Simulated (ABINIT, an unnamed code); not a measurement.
# LiF (Griceite): one start, several treatments of the self-energy, part 2 of 2

How much does the gap of LiF (Griceite) depend on the approximation to the self-energy?

ABINIT 10.8.3.22 (patched build); LDA and many-body steps on it, plane waves. Known limits of the many-body steps: not at the basis limit.

So far. Step 6 (G0W0, Engel-Farid plasmon pole): Against G0W0 in ABINIT (6×6×6 mesh, 24 bands, screening to 141.5 eV, Godby-Needs plasmon pole), the gap moves by +0.027 eV. Step 7 (One-shot COHSEX): Against G0W0 in ABINIT (6×6×6 mesh, 24 bands, screening to 141.5 eV, Godby-Needs plasmon pole), the gap moves by +1.727 eV.

### Step 8. One-shot Hartree-Fock

This step: one-shot Hartree-Fock on LDA, plane waves, norm-conserving pseudopotentials.

run.abi

```
acell 3*1.0 Angstrom
rprim 
  0.000000000000 2.014000000000 2.014000000000
  2.014000000000 0.000000000000 2.014000000000
  2.014000000000 2.014000000000 -0.000000000000
ntypat 2
znucl 3 9
natom 2
typat 1 2
xred 
  0.000000000000 0.000000000000 0.000000000000
  0.500000000000 0.500000000000 0.500000000000
pp_dirpath "pseudos"
pseudos "Li.upf, F.upf"
ecut 36
ngkpt 6 6 6
nshiftk 1
shiftk 0 0 0
kptopt 1
chksymbreak 0
istwfk *1
occopt 1
irdwfk 1
optdriver 4
nband 9
gwcalctyp 5
ecutsigx 36
symsigma 1
nkptgw 1
kptgw 
  0.0000000000 0.0000000000 0.0000000000
bdgw 
  3 9
ixc_sigma 40
fftgw 31
indata_prefix "in"
outdata_prefix "out"
tmpdata_prefix "tmp"
```

Launch:

```console
$ abinit run.abi > log
```

Numbers of over 12 decimals in the logs are rounded to 6 here.

What it wrote:

```text
.Version 10.8.3.22 of ABINIT. v10.8.2 released Aug 2026.

 Symmetries : space group Fm -3 m (#225); Bravais cF (face-center cubic)
[... echo of the input left out ...]
== DATASET  1 ==================================================================
-   mpi_nproc: 1, omp_nthreads: -1 (-1 if OMP is not activated)

--- !DatasetInfo
iteration_state: {dtset: 1, }
dimensions: {natom: 2, nkpt: 16, mband: 9, nsppol: 1, nspinor: 1, nspden: 1, mpw: 1158, }
cutoff_energies: {ecut:  36.0, pawecutdg:  -1.0, }
[...]
7  22.133 -10.804  -3.125   0.000   1.000   0.000  -3.125   7.679  29.812
        8  22.133 -10.804  -3.125   0.000   1.000   0.000  -3.125   7.679  29.812
        9  22.133 -10.804  -3.125   0.000   1.000   0.000  -3.125   7.679  29.812

== END DATASET(S) ==============================================================
================================================================================

 -outvars: echo values of variables after computation  --------
           etotal      0.0000000000E+00
            nband           9
             nkpt          16
          spgroup         225
 [... the other variables as echoed above ...]

 Calculation completed.
```

This step gave:

* quasiparticle gap on the points computed: 22.19 eV
* starting gap on the mesh: 8.864 eV
* k of the valence top: 0, 0, 0
* k of the conduction bottom: 0, 0, 0
* least direct quasiparticle gap on the computed points: 22.19 eV

Against G0W0 in ABINIT (6×6×6 mesh, 24 bands, screening to 141.5 eV, Godby-Needs plasmon pole), the gap moves by +8.665 eV.

### Step 9. Screening, 6×6×6 mesh, 24 bands, screening to 141.5 eV

This step: RPA screening on LDA, plane waves, norm-conserving pseudopotentials.

run.abi: that of step 8 with these lines changed.

```diff
@@ -23,14 +23,14 @@
 irdwfk 1
-optdriver 4
-nband 9
-gwcalctyp 5
-ecutsigx 36
-symsigma 1
-nkptgw 1
-kptgw 
-  0.0000000000 0.0000000000 0.0000000000
-bdgw 
-  3 9
-ixc_sigma 40
-fftgw 31
+optdriver 3
+nband 24
+ecuteps 5.2
+inclvkb 2
+awtr 1
+symchi 1
+gwcalctyp 2
+nfreqre 16
+freqremax 40 eV
+nfreqim 8
+spmeth 1
+nomegasf 120
 indata_prefix "in"
```

Launch:

```console
$ abinit run.abi > log
```

What it wrote:

```text
.Version 10.8.3.22 of ABINIT. v10.8.2 released Aug 2026.

 Symmetries : space group Fm -3 m (#225); Bravais cF (face-center cubic)
[... echo of the input left out ...]
== DATASET  1 ==================================================================
-   mpi_nproc: 1, omp_nthreads: -1 (-1 if OMP is not activated)

--- !DatasetInfo
iteration_state: {dtset: 1, }
dimensions: {natom: 2, nkpt: 16, mband: 24, nsppol: 1, nspinor: 1, nspden: 1, mpw: 1158, }
cutoff_energies: {ecut:  36.0, pawecutdg:  -1.0, }
electrons: {nelect:   1.00000000E+01, charge:   0.00000000E+00, occopt:   1.00000000E+00, tsmear:   1.00000000E-02, }

 SCREENING: Calculation of the susceptibility and dielectric matrices

 Based on a program developped by R.W. Godby, V. Olevano, G. Onida, and L. Reining.
 Incorporated in ABINIT by V. Olevano, G.-M. Rignanese, and M. Torrent.
.Using double precision arithmetic ; gwpc =  8

[... cell and pseudopotentials left out ...]
--------------------------------------------------------------------------------

 ==== K-mesh for the wavefunctions ====
 Number of points in the irreducible wedge :    16
[... list of points left out ...]
 Together with 48 symmetry operations and time-reversal symmetry
 yields   216 points in the full Brillouin Zone.

 ==== Q-mesh for the screening function ====
 Number of points in the irreducible wedge :    16
[... list of points left out ...]
 Together with 48 symmetry operations and time-reversal symmetry
 yields   216 points in the full Brillouin Zone.

 setmesh: FFT mesh size selected  =    20x   20x   20
          total number of points  =         8000

 vcoul_init : cutoff-mode = AUXILIARY_FUNCTION
 q-points for optical limit:   1
     1)      0.000010    0.000020    0.000030

- screening: taking advantage of time-reversal symmetry
- Maximum band index for partially occupied states nbvw = 5
- Remaining bands to be divided among processors   nbcw = 19
- Number of bands treated by each node ~19

 Number of electrons calculated from density =   10.0000; Expected =   10.0000
 average of density, n =  0.090697
 r_s =    1.3807
 omega_plasma =   29.0505 [eV]

 calculating chi0 at frequencies [eV] :
  1    0.000000E+00    0.000000E+00
  2    2.666667E+00    0.000000E+00
  3    5.333333E+00    0.000000E+00
[...]
23    0.000000E+00    7.398648E+01
 24    0.000000E+00    1.041738E+02

--------------------------------------------------------------------------------
  q-point number  1        q = ( 0.000000, 0.000000, 0.000000) [r.l.u.]
--------------------------------------------------------------------------------
[... chi0 elements left out ...]
  [... further frequencies ...]

 No. of calculated frequencies >  15, stop printing
 For q-point:  0.000010 0.000020 0.000030
  dielectric constant =   2.0230
  dielectric constant without local fields =   2.1153

  Average fulfillment of the sum rule on Im[epsilon] for q-point    1 :     35.97  [%]
[... wings left out ...]
  q-point number  2        q = ( 0.166667, 0.000000, 0.000000) [r.l.u.]
--------------------------------------------------------------------------------
[... chi0 elements left out ...]
  [... further frequencies ...]

 No. of calculated frequencies >  15, stop printing
  Average fulfillment of the sum rule on Im[epsilon] for q-point    2 :     63.66  [%]

 [... 14 further q-points ...]
```

Numbers from this step:

- ε∞ with local fields, on this mesh, along the program's q direction: 2.023
- the same without local fields: 2.115
- plasma frequency: 29.05 eV
- plane waves in the screening matrix: 59

### Step 10. G0W0, contour deformation

This step: G0W0 on LDA, plane waves, norm-conserving pseudopotentials.

run.abi: that of step 9 with these lines changed.

```diff
@@ -23,14 +23,14 @@
 irdwfk 1
-optdriver 3
+optdriver 4
 nband 24
+gwcalctyp 2
+ecutsigx 36
+symsigma 1
+nkptgw 1
+kptgw 
+  0.0000000000 0.0000000000 0.0000000000
+bdgw 
+  3 9
 ecuteps 5.2
-inclvkb 2
-awtr 1
-symchi 1
-gwcalctyp 2
-nfreqre 16
-freqremax 40 eV
-nfreqim 8
-spmeth 1
-nomegasf 120
+irdscr 1
 indata_prefix "in"
```

Launch:

```console
$ abinit run.abi > log
```

What it wrote:

```text
.Version 10.8.3.22 of ABINIT. v10.8.2 released Aug 2026.

 Symmetries : space group Fm -3 m (#225); Bravais cF (face-center cubic)
[... echo of the input left out ...]
== DATASET  1 ==================================================================
-   mpi_nproc: 1, omp_nthreads: -1 (-1 if OMP is not activated)

--- !DatasetInfo
iteration_state: {dtset: 1, }
dimensions: {natom: 2, nkpt: 16, mband: 24, nsppol: 1, nspinor: 1, nspden: 1, mpw: 1158, }
cutoff_energies: {ecut:  36.0, pawecutdg:  -1.0, }
[...]
4  -1.366 -22.703 -30.606   4.930   0.816  -0.225 -25.130  -2.426  -3.792
[...]
9  22.133 -10.804  -3.125  -3.865   0.853  -0.172  -7.549   3.255  25.388
        9   0.000   0.000   0.000  -0.046   0.000   0.000  -0.039  -0.039  -0.039

== END DATASET(S) ==============================================================
================================================================================

 -outvars: echo values of variables after computation  --------
           etotal      0.0000000000E+00
            nband          24
             nkpt          16
          spgroup         225
 [... the other variables as echoed above ...]

 Calculation completed.
```

This step gave:

| Item | Value |
| --- | --- |
| G0W0 gap on the points computed | 13.50 eV |
| starting gap on the mesh | 8.864 eV |
| k of the valence top | 0, 0, 0 |
| k of the conduction bottom | 0, 0, 0 |
| least direct G0W0 gap on the computed points | 13.50 eV |

Against G0W0 in ABINIT (6×6×6 mesh, 24 bands, screening to 141.5 eV, Godby-Needs plasmon pole), the gap moves by −0.024 eV.

### Step 11. The runs together

```
                               run   mesh  bands  screening cutoff (eV)  DFT gap (eV)  gap on the mesh (eV)  direct (eV)  ε∞ used
    G0W0, Godby-Needs plasmon pole  6×6×6     24                  141.5         8.864                13.529       13.529     2.02
G0W0, Hybertsen-Louie plasmon pole  6×6×6     24                  141.5         8.864                14.101       14.101     2.02
    G0W0, Engel-Farid plasmon pole  6×6×6     24                  141.5         8.864                13.556       13.556     2.02
                   one-shot COHSEX  6×6×6     24                  141.5         8.864                15.256       15.256     2.02
             one-shot Hartree-Fock  6×6×6      -                      -         8.864                22.194       22.194        -
         G0W0, contour deformation  6×6×6     24                  141.5         8.864                13.505       13.505     2.02
```

### Step 12. Outcome

```json
{"G0W0, Godby-Needs plasmon pole": "13.529 eV", "G0W0, Hybertsen-Louie plasmon pole": "14.101 eV", "G0W0, Engel-Farid plasmon pole": "13.556 eV", "one-shot COHSEX": "15.256 eV", "one-shot Hartree-Fock": "22.194 eV", "G0W0, contour deformation": "13.505 eV", "known limits": "not at the basis limit"}
```

G0W0, Hybertsen-Louie plasmon pole: +0.572 eV against G0W0, Godby-Needs plasmon pole. G0W0, Engel-Farid plasmon pole: +0.027 eV against G0W0, Godby-Needs plasmon pole. One-shot COHSEX: +1.727 eV against G0W0, Godby-Needs plasmon pole. One-shot Hartree-Fock: +8.665 eV against G0W0, Godby-Needs plasmon pole. G0W0, contour deformation: −0.024 eV against G0W0, Godby-Needs plasmon pole. Bare exchange alone opens the gap to 22.19 eV; against G0W0, correlation takes back 8.67 eV. Static COHSEX lies above G0W0: it lacks the factor Z and overstates the Coulomb hole of the filled states. Bands and cutoff are finite, so the gap is not at the basis limit. The miss can reach some tenths of an eV and take either sign; the mesh is an error of its own. In the G0W0 runs levels were corrected at 1 k point alone, so a gap called «on the mesh» is the least over those, and an edge elsewhere would be missed.

[Paths, hosts, dates, memory and timing lines, banners, echoed tables and standing remarks are left out of the program output.]

[Logs are printed without paths, hosts, clocks, repeated set-up lines and the standing remarks that a program may print on its own settings, such as how far it seeks lower states.]

[Runs of the session that timed out or met a known fault of the program may be left out.]

[Hosts, paths, dates, database ids (printed as entryN), source tags and the programs' standing remarks are cut or masked in the printed files.]

[G0W0 gaps are taken among the corrected bands and points alone; a level outside them can change the order at an edge.]

[Where the unnamed code stands beside ABINIT at settings called matched, ABINIT's density can come from a denser mesh and the files from another edition; pairs whose starting gaps differed by over 0.03 eV were left out, so agreement reads better than it is.]
